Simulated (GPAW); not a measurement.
**A GW run on LiH (Fm-3m) in GPAW, with inputs changed**

A base run on LiH (Fm-3m), then changed inputs.

Method: PBE and many-body steps on it, plane waves, in GPAW 26.7.0.

The database entry behind the starting cell differs from later determinations by our own check (the deuteride, about 0.2 % short), so it need not match the best structure at ambient conditions.

## Step 1: The structure

The structure is cubic, space group Fm-3m (No. 225). The conventional cell has a = 4.074 Å, b = 4.074 Å, c = 4.074 Å, α = 90.00°, β = 90.00°, γ = 90.00°. Nearest to Li lie 6 H at 2.04 Å. H has 6 Li at 2.04 Å nearest. Farther neighbours are not listed.

Structure file:

```cif
data_structure
_symmetry_space_group_name_H-M 'P 1'
_symmetry_Int_Tables_number 1
_cell_length_a 2.8804
_cell_length_b 2.8804
_cell_length_c 2.8804
_cell_angle_alpha 60.000
_cell_angle_beta 60.000
_cell_angle_gamma 60.000
_cell_volume 16.90
loop_
_atom_site_label
_atom_site_type_symbol
_atom_site_fract_x
_atom_site_fract_y
_atom_site_fract_z
_atom_site_occupancy
Li1 Li 0.00000 0.00000 0.00000 1
H2 H 0.50000 0.50000 0.50000 1
```

The cell and positions come from the Crystallography Open Database and are kept as given unless a step says otherwise.

## Step 2: Base

This step: GPAW 26.7.0; G0W0 on PBE, plane waves, PAW.

Now the one-shot GW correction: screening in the RPA, then the self-energy of the levels asked for.

Contents of run.py:

```python
import json
import numpy as np
from gpaw.mpi import world
from gpaw.response.g0w0 import G0W0

gw = G0W0('full.gpw',
    filename='gw',
    kpts=[0, 24],
    bands=(0, 3),
    ecut=175,
    nbands=88,
    integrate_gamma='WS',
    mpa={'npoles': 4, 'wrange': [0, 40], 'varpi': 20.0, 'eta0': 0.01, 'eta_rest': 1.0, 'alpha': 1})
gw.calculate()
res = {mode: {k: v for k, v in r.items() if k != 'sigma_eskwn'}
       for mode, r in gw.all_results.items()}

if world.rank == 0:
    with open('result.json', 'w') as f:
        json.dump(res, f, default=lambda x: x.tolist())
```

Started as:

```console
> mpirun -n 4 gpaw python run.py
```

Numbers of over 12 decimals in the logs are rounded to 6 here.

Log:

```text
Using integrator: PointIntegrator
FrequencyGridDescriptor(from 0.000+0.010j to 40.000+20.000j eV, 8 points)
Nonperiodic BCs:  [False False False]
Using integrator: PointIntegrator
FrequencyGridDescriptor(from 0.000+0.010j to 40.000+20.000j eV, 8 points)
Nonperiodic BCs:  [False False False]
  ___  _ _ _
 |   || | | |
 | | || | | |
 |__ ||_____|
 |___|

BZ k-points: Symmetries present (total): 48

  [... matrices ...]
512 k-points: 8 x 8 x 8 Monkhorst-Pack grid + [1/16,1/16,1/16]
29 k-points in the irreducible part of the Brillouin zone
       k-points in crystal coordinates                weights
   0:     0.00000000    0.00000000    0.00000000          1/512
   1:     0.12500000    0.12500000    0.00000000          6/512
   2:     0.12500000    0.12500000    0.12500000          8/512
   3:     0.25000000    0.12500000    0.12500000         12/512
   4:     0.25000000    0.25000000    0.00000000          6/512
   5:     0.25000000    0.25000000    0.12500000         24/512
   6:     0.25000000    0.25000000    0.25000000          8/512
   7:     0.37500000    0.25000000   -0.37500000         24/512
   8:     0.37500000    0.25000000    0.12500000         24/512
   9:     0.37500000    0.25000000    0.25000000         24/512
          ...
  28:     0.50000000    0.50000000    0.50000000          4/512

Distributing spins, k-points and bands (1 x 2 x 3) over 4 processes
Number of blocks: 1

Quasi particle states:
k-points (IBZ indices): [0, 24]
Band range: (0, 3)
  [... matrices ...]
Computational parameters:
Plane wave cut-off: 175 eV
Number of bands: 88
Coulomb cutoff: None
Broadening: 0.1 eV

fxc modes: GW
Kernel: RPA
Using multipole approximation:
  Number of poles: 4
  Energy range: Re(E[-1]) = 1.470 Hartree
  Imaginary range: Im(E[-1]) = 0.735 Hartree
  Imaginary shift: Im(E[1]) = 0.037 Hartree
  Imaginary Origin shift: Im(E[0])= 0.000 Hartree
Summing all q:

Calculating screened Coulomb potential
No Coulomb truncation
FrequencyGridDescriptor(from 0.000+0.010j to 40.000+20.000j eV, 8 points)
Removing empty qpoint cache files...

Calculating chi0 body with:
    Ground state adapter containing:
    Number of spins: 1
    Number of kpoints: 512
    Number of irreducible kpoints: 29
    Number of completely occupied states: 1
    Number of partially occupied states: 1
    Occupied states memory: 0.088989 M / cpu

    Linear response parametrization:
    q_c: [0.0, 0.0, 0.0]
    Number of frequency points: 8
    Planewave cutoff: 175.0
    Number of bands: 88
    Number of planewaves: 89
    Broadening (eta): 1e-06
    comm.size: 4
    kncomm.size: 4
    blockcomm.size: 1

    Memory estimate of potentially large arrays:
        chi0_wGG: 0.966919 M / cpu
Integrating chi0 body.

Symmetries of q_c:
    Direct symmetries (Uq -> q): 48
    Indirect symmetries (TUq -> q): 0
In total 48 allowed symmetries.

  [... matrices ...]
29 groups of equivalent kpoints. 94.3359375% reduction.

Integral kind: response function
Integrating chi0 head and wings.

Symmetries of q_c:
    Direct symmetries (Uq -> q): 48
    Indirect symmetries (TUq -> q): 0
In total 48 allowed symmetries.

  [... matrices ...]
29 groups of equivalent kpoints. 94.3359375% reduction.

Integral kind: response function wings

Calculating chi0 body with:
    Ground state adapter containing:
    Number of spins: 1
    Number of kpoints: 512
    Number of irreducible kpoints: 29
    Number of completely occupied states: 1
    Number of partially occupied states: 1
    Occupied states memory: 0.088989 M / cpu

[... the further q-points ...]

Results:
f:      Occupation numbers
eps:     KS-eigenvalues [eV]
vxc:     KS vxc [eV]
exx:     Exact exchange [eV]
sigma:   Self-energies [eV]
dsigma:  Self-energy derivatives
Z:       Renormalization factors
qp:      QP-energies [eV]

k-point 0 (0): (0.000, 0.000, 0.000)                GW
band       f     eps     vxc     exx   sigma  dsigma       Z      qp
                                                                   GW
   0   1.000  -5.649  -9.929 -15.692   3.518  -0.481   0.675  -7.166
   1   0.000  15.084 -11.919  -4.899  -6.320  -0.430   0.700  15.574
   2   0.000  17.137  -8.503  -2.285  -5.158  -0.352   0.740  17.921

k-point 1 (24): (0.500, 0.500, 0.000)                GW
band       f     eps     vxc     exx   sigma  dsigma       Z      qp
                                                                   GW
   0   1.000  -0.369 -11.348 -14.549   1.415  -0.315   0.761  -1.728
   1   0.000   2.629  -7.632  -3.729  -3.142  -0.242   0.805   3.242
   2   0.000  10.217  -8.083  -2.612  -4.415  -0.322   0.756  11.016
```

Wall time 3.6 min (4 MPI ranks of Intel Xeon Platinum 8259CL at 2.50GHz (Skylake/Cascade Lake), shared host); peak memory 0.82 GiB; 15 min of CPU time.

Numbers from this step:

| Property | Result |
| --- | --- |
| G0W0 gap on the points computed | 4.970 eV |
| least direct G0W0 gap on the computed points | 4.970 eV |
| Z at the valence top | 0.7607 |
| Z at the conduction bottom | 0.8052 |
| starting gap on the mesh | 2.999 eV |
| k of the valence top | 0.5, 0.5, 0 |
| k of the conduction bottom | 0.5, 0.5, 0 |

The gap on the mesh goes from 3.00 eV to 4.97 eV, a correction of +1.97 eV.

## Step 3: Number of poles

run.py: that of step 2 with these lines changed.

```diff
@@ -12,3 +12,3 @@
     integrate_gamma='WS',
-    mpa={'npoles': 4, 'wrange': [0, 40], 'varpi': 20.0, 'eta0': 0.01, 'eta_rest': 1.0, 'alpha': 1})
+    mpa={'npoles': 8, 'wrange': [0, 60], 'varpi': 20.0, 'eta0': 0.01, 'eta_rest': 1.0, 'alpha': 1})
 gw.calculate()
```

Started as:

```console
> mpirun -n 4 gpaw python run.py
```

Log:

```text
Using integrator: PointIntegrator
FrequencyGridDescriptor(from 0.000+0.010j to 60.000+20.000j eV, 16 points)
Nonperiodic BCs:  [False False False]
Using integrator: PointIntegrator
FrequencyGridDescriptor(from 0.000+0.010j to 60.000+20.000j eV, 16 points)
Nonperiodic BCs:  [False False False]
  ___  _ _ _
 |   || | | |
 | | || | | |
 |__ ||_____|
 |___|

BZ k-points: Symmetries present (total): 48

  [... matrices ...]
512 k-points: 8 x 8 x 8 Monkhorst-Pack grid + [1/16,1/16,1/16]
29 k-points in the irreducible part of the Brillouin zone
       k-points in crystal coordinates                weights
   0:     0.00000000    0.00000000    0.00000000          1/512
   1:     0.12500000    0.12500000    0.00000000          6/512
   2:     0.12500000    0.12500000    0.12500000          8/512
[...]
9:     0.37500000    0.25000000    0.25000000         24/512
          ...
  28:     0.50000000    0.50000000    0.50000000          4/512

Distributing spins, k-points and bands (1 x 2 x 3) over 4 processes
Number of blocks: 1

Quasi particle states:
k-points (IBZ indices): [0, 24]
Band range: (0, 3)
  [... matrices ...]
Computational parameters:
Plane wave cut-off: 175 eV
Number of bands: 88
Coulomb cutoff: None
Broadening: 0.1 eV

fxc modes: GW
Kernel: RPA
Using multipole approximation:
  Number of poles: 8
  Energy range: Re(E[-1]) = 2.205 Hartree
  Imaginary range: Im(E[-1]) = 0.735 Hartree
  Imaginary shift: Im(E[1]) = 0.037 Hartree
  Imaginary Origin shift: Im(E[0])= 0.000 Hartree
Summing all q:

Calculating screened Coulomb potential
No Coulomb truncation
FrequencyGridDescriptor(from 0.000+0.010j to 60.000+20.000j eV, 16 points)
Removing empty qpoint cache files...

Calculating chi0 body with:
    Ground state adapter containing:
[...]
Number of frequency points: 16
    Planewave cutoff: 175.0
    Number of bands: 88
    Number of planewaves: 89
    Broadening (eta): 1e-06
    comm.size: 4
    kncomm.size: 4
    blockcomm.size: 1

    Memory estimate of potentially large arrays:
        chi0_wGG: 1.933837890625 M / cpu
Integrating chi0 body.

Symmetries of q_c:
    Direct symmetries (Uq -> q): 48
    Indirect symmetries (TUq -> q): 0
In total 48 allowed symmetries.

  [... matrices ...]
29 groups of equivalent kpoints. 94.3359375% reduction.

Integral kind: response function
Integrating chi0 head and wings.

Symmetries of q_c:
    Direct symmetries (Uq -> q): 48
    Indirect symmetries (TUq -> q): 0
In total 48 allowed symmetries.

  [... matrices ...]
29 groups of equivalent kpoints. 94.3359375% reduction.

Integral kind: response function wings

Calculating chi0 body with:
    Ground state adapter containing:
    Number of spins: 1
    Number of kpoints: 512
    Number of irreducible kpoints: 29
    Number of completely occupied states: 1
    Number of partially occupied states: 1
    Occupied states memory: 0.088989 M / cpu

[... the further q-points ...]

Results:
f:      Occupation numbers
eps:     KS-eigenvalues [eV]
vxc:     KS vxc [eV]
exx:     Exact exchange [eV]
sigma:   Self-energies [eV]
dsigma:  Self-energy derivatives
Z:       Renormalization factors
qp:      QP-energies [eV]

k-point 0 (0): (0.000, 0.000, 0.000)                GW
band       f     eps     vxc     exx   sigma  dsigma       Z      qp
                                                                   GW
   0   1.000  -5.649  -9.929 -15.692   3.493  -0.501   0.666  -7.162
   1   0.000  15.084 -11.919  -4.899  -6.357  -0.439   0.695  15.546
   2   0.000  17.137  -8.503  -2.285  -5.189  -0.415   0.707  17.864

k-point 1 (24): (0.500, 0.500, 0.000)                GW
band       f     eps     vxc     exx   sigma  dsigma       Z      qp
                                                                   GW
   0   1.000  -0.369 -11.348 -14.549   1.355  -0.317   0.759  -1.771
   1   0.000   2.629  -7.632  -3.729  -3.157  -0.245   0.803   3.228
   2   0.000  10.217  -8.083  -2.612  -4.455  -0.341   0.746  10.975
```

It took 5 min on 4 MPI ranks; peak memory 0.95 GiB.

This step gave:

```
G0W0 gap on the points computed              : 4.999 eV
least direct G0W0 gap on the computed points : 4.999 eV
Z at the valence top                         : 0.7593
Z at the conduction bottom                   : 0.8031
starting gap on the mesh                     : 2.999 eV
k of the valence top                         : 0.5, 0.5, 0
k of the conduction bottom                   : 0.5, 0.5, 0
```

Against G0W0 in GPAW (8×8×8 mesh, 88 bands, screening to 175 eV, multipole), the gap moves by +0.029 eV.

## Step 4: Side by side

Times are wall times on 4 MPI ranks of Intel Xeon Platinum 8259CL at 2.50GHz (Skylake/Cascade Lake), shared host, good to a factor of about two.

```csv
run,mesh,bands,screening cutoff (eV),DFT gap (eV),gap on the mesh (eV),direct (eV),time
base,8×8×8,88,175,2.999,4.970,4.970,3.6 min
number of poles,8×8×8,88,175,2.999,4.999,4.999,5 min
```

## Step 5: Results

```yaml
base: 4.970 eV
number_of_poles: 4.999 eV
known_limits: not at the basis limit
```

**Reading.** Number of poles: +0.029 eV against base. Bands and cutoff are finite, so the gap is not at the basis limit. The miss can reach some tenths of an eV and take either sign; the mesh is an error of its own. These stock PAW sets were not made for GW. In the G0W0 runs levels were corrected at 2 k points alone, so a gap called «on the mesh» is the least over those, and an edge elsewhere would be missed.

[Paths, hosts, dates, memory and timing lines, banners, echoed tables and standing remarks are left out of the program output.]

[Logs are printed without paths, hosts, clocks, repeated set-up lines and the standing remarks that a program may print on its own settings, such as how far it seeks lower states.]

[Runs of the session that timed out or met a known fault of the program may be left out.]

[Hosts, paths, dates, database ids (printed as entryN), source tags and the programs' standing remarks are cut or masked in the printed files.]
